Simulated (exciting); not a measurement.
Two BSE runs for the O K edge of TaAlO4, space group Cmmm. Run A: exciting, all-electron LAPW+lo, LDA, exchange and screened direct term (singlet BSE), 3×3×5 shifted k points, 29 conduction bands, |G+q| up to 3 bohr⁻¹, full RPA screening with nempty = 53, Lorentzian half width 0.45 eV. Run B differs in one setting: k mesh, kernel cutoff, basis, band set, screening or width.

Energy from the Kohn–Sham onset, core level to the lowest empty state found on the meshes used; one zero for both, scaled to A's maximum:

| E (eV) | A | B |
| --- | --- | --- |
| -5.0 | 0.01 | 0.04 |
| -4.5 | 0.02 | 0.04 |
| -4.0 | 0.02 | 0.05 |
| -3.5 | 0.02 | 0.06 |
| -3.0 | 0.03 | 0.07 |
| -2.5 | 0.04 | 0.09 |
| -2.0 | 0.05 | 0.12 |
| -1.5 | 0.08 | 0.16 |
| -1.0 | 0.14 | 0.21 |
| -0.5 | 0.35 | 0.28 |
| 0.0 | 0.75 | 0.33 |
| 0.5 | 0.40 | 0.32 |
| 1.0 | 0.26 | 0.29 |
| 1.5 | 0.20 | 0.26 |
| 2.0 | 0.15 | 0.25 |
| 2.5 | 0.12 | 0.25 |
| 3.0 | 0.13 | 0.28 |
| 3.5 | 0.20 | 0.35 |
| 4.0 | 0.38 | 0.44 |
| 4.5 | 0.70 | 0.54 |
| 5.0 | 0.91 | 0.63 |
| 5.5 | 1.00 | 0.68 |
| 6.0 | 0.87 | 0.68 |
| 6.5 | 0.69 | 0.66 |
| 7.0 | 0.67 | 0.65 |
| 7.5 | 0.73 | 0.64 |
| 8.0 | 0.78 | 0.64 |
| 8.5 | 0.69 | 0.62 |
| 9.0 | 0.65 | 0.61 |
| 9.5 | 0.69 | 0.59 |
| 10.0 | 0.77 | 0.57 |
| 10.5 | 0.65 | 0.53 |
| 11.0 | 0.49 | 0.47 |
| 11.5 | 0.42 | 0.42 |
| 12.0 | 0.37 | 0.36 |
| 12.5 | 0.31 | 0.31 |
| 13.0 | 0.22 | 0.27 |
| 13.5 | 0.16 | 0.23 |
| 14.0 | 0.14 | 0.20 |
| 14.5 | 0.12 | 0.17 |
| 15.0 | 0.10 | 0.16 |
| 15.5 | 0.09 | 0.15 |
| 16.0 | 0.10 | 0.14 |
| 16.5 | 0.11 | 0.15 |
| 17.0 | 0.11 | 0.15 |
| 17.5 | 0.15 | 0.16 |
| 18.0 | 0.20 | 0.17 |
| 18.5 | 0.19 | 0.17 |
| 19.0 | 0.19 | 0.17 |
| 19.5 | 0.17 | 0.17 |
| 20.0 | 0.14 | 0.16 |
| 20.5 | 0.13 | 0.16 |
| 21.0 | 0.13 | 0.16 |
| 21.5 | 0.16 | 0.17 |
| 22.0 | 0.21 | 0.18 |
| 22.5 | 0.23 | 0.19 |
| 23.0 | 0.23 | 0.20 |

Question: Which is the likeliest?

The half width (eV) from 0.45 to 1.35. The spectrum differs from run A by 25 % r.m.s. The highest maximum lies at 5.7 eV (0.69), against 5.5 eV (1.00). Only the width of each line changes; the area stays. A table step wider than the lines misses their tops. Other settings could leave a like mark; this is the change that was made.

What the underlying runs cost (exciting, LDA, LAPW, TaAlO4, 6 atoms, k-mesh 3×3×5), on shared hosts:

| run | empty bands | hardware | wall time |
| --- | --- | --- | --- |
| SCF | – | 4 MPI ranks of Intel Xeon at 2.70GHz | 93 s |
| core-level BSE, from stored matrix elements | 29 | 4 MPI ranks of Intel Xeon at 2.70GHz | 12 min |
| core-level BSE, from stored matrix elements | 29 | 4 threads of Intel Xeon at 2.70GHz | 27 s |

Each time is that of one step. Some steps read the files of earlier runs, which need not all be listed here.

[Hosts, paths, dates, database ids (printed as entryN), source tags and the programs' standing remarks are cut or masked in the printed files.]
